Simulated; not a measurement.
## CrCl3: parallel and opposed starts: cost of one run

PBEsol with U = 3.5 eV on Cr d; plane-wave spin-polarised DFT, collinear, default PAW files, self-consistent single point. The cell holds 16 atoms.

The shells start from the occupation matrices of the lowest run so far, in the hope that the orders share one orbital state.

This order needs a doubled cell of 16 atoms.

input.yaml reads:

```yaml
crystal:
  lattice:
    - [2.9980550308, 1.7309278791, 5.9617363935]
    - [-2.9980550308, 1.7309278791, 5.9617363935]
    - [0.0, -6.9237115164, 11.923472787]
  atoms:
    - { symbol: Cr, position: [0.33346941, 0.33346941, 0.166734705], spin: 3.0 }
    - { symbol: Cr, position: [0.33346941, 0.33346941, 0.666734705], spin: -3.0 }
    - { symbol: Cr, position: [0.66653059, 0.66653059, 0.333265295], spin: 3.0 }
[... 7 atom lines left out ...]
    - { symbol: Cl, position: [0.56934592, 0.2810078, 0.46281234] }
    - { symbol: Cl, position: [0.56934592, 0.2810078, 0.96281234] }
    - { symbol: Cl, position: [0.2810078, 0.92562468, 0.28467296] }
    - { symbol: Cl, position: [0.2810078, 0.92562468, 0.78467296] }
    - { symbol: Cl, position: [0.43065408, 0.7189922, 0.03718766] }
    - { symbol: Cl, position: [0.43065408, 0.7189922, 0.53718766] }
magnetization:
  spin_polarized: true
kpoints:
  mp_grid: { grid: [6, 6, 3] }
hamiltonian:
  xc: pbesol
  hubbard:
    occupation_matrices:
      a0_more:
        matrix:
          - [0.9876, 0.0, 0.0, 0.0, 0.0]
          - [0.0, 0.6132, 0.0, 0.2643, -0.0004]
          - [0.0, 0.0, 0.6132, -0.0004, -0.2643]
          - [0.0, 0.2643, -0.0004, 0.8028, 0.0]
          - [0.0, -0.0004, -0.2643, 0.0, 0.8028]
      a0_less:
        matrix:
          - [0.0663, 0.0, 0.0, 0.0, 0.0]
          - [0.0, 0.1813, 0.0, -0.0781, 0.0001]
          - [0.0, 0.0, 0.1813, 0.0001, 0.0781]
          - [0.0, -0.0781, 0.0001, 0.1285, 0.0]
          - [0.0, 0.0001, 0.0781, 0.0, 0.1285]
      a1_more:
        matrix:
          - [0.9876, 0.0, 0.0, 0.0, 0.0]
          - [0.0, 0.6132, 0.0, 0.2643, -0.0004]
          - [0.0, 0.0, 0.6132, -0.0004, -0.2643]
          - [0.0, 0.2643, -0.0004, 0.8028, 0.0]
          - [0.0, -0.0004, -0.2643, 0.0, 0.8028]
      a1_less:
        matrix:
          - [0.0663, 0.0, 0.0, 0.0, 0.0]
          - [0.0, 0.1813, 0.0, -0.0781, 0.0001]
          - [0.0, 0.0, 0.1813, 0.0001, 0.0781]
          - [0.0, -0.0781, 0.0001, 0.1285, 0.0]
          - [0.0, 0.0001, 0.0781, 0.0, 0.1285]
    sites:
      - { site: 0, l: d, u_eff: 3.5, starting_ns: [{ spin: up, occupation_matrix: a0_more }, { spin: down, occupation_matrix: a0_less }] }
      - { site: 1, l: d, u_eff: 3.5, starting_ns: [{ spin: up, occupation_matrix: a0_less }, { spin: down, occupation_matrix: a0_more }] }
      - { site: 2, l: d, u_eff: 3.5, starting_ns: [{ spin: up, occupation_matrix: a1_more }, { spin: down, occupation_matrix: a1_less }] }
      - { site: 3, l: d, u_eff: 3.5, starting_ns: [{ spin: up, occupation_matrix: a1_less }, { spin: down, occupation_matrix: a1_more }] }
    projectors: ortho-atomic
scf:
  occupations: { method: fermi_dirac, width: 0.1 }
  lower_state_search: "off"
checkpoint:
  write: ground.run
  compress: false
  write_wavefunctions: false
  write_every: 100000
```

Started as:

```
dft run input.yaml --threads 8 --pin off --max-ram 15360MiB --backend cpu --events-out ev --progress --plain --runs-dir out
```

The cutoff in use is 420 eV. For reference, a run of the same kind (16 atoms, 20 k-points, 92 bands, 7,203 plane waves and two spins; 15 SCF cycles) took 25 s and 2.8 GiB on the same hardware.

**Question.** How long does this run take on 8 threads of Arm Neoverse N1, shared host, and how much memory does it need?

A cutoff of 420 eV is a sphere of radius 10.5 Å⁻¹, so a cell of 371 Å³ holds about V·G³/6π² = 7,256 plane waves. Symmetry cuts the 6×6×3 mesh from 108 to 56 points. The run has 56 k-points, 92 bands, 7,251 plane waves and two spins. Taking the work of a cycle as k-points × spins × bands × plane waves, that is 2.8 times the reference, or 69 s at the reference's 15 cycles. The run needed as many. One copy of the wavefunctions takes 1.1 GiB at 16 bytes a coefficient, against 0.39 GiB in the reference; grids, projectors and work arrays come on top. Measured: about 48 s, with a peak of 3.9 GiB. The run was quicker than this simple count says.

[Logs and program files are shortened in this print: banners, set-up blocks, solver, clock and traceback lines can be left out without a mark of their own.]

[Logs are printed without paths, hosts, clocks, repeated set-up lines and the standing remarks that a program may print on its own settings, such as how far it seeks lower states.]

[Hosts, paths, dates, database ids (printed as entryN), source tags and the programs' standing remarks are cut or masked in the printed files.]

[Where a cell is said to come from a database of computed structures, the database is the Materials Project.]
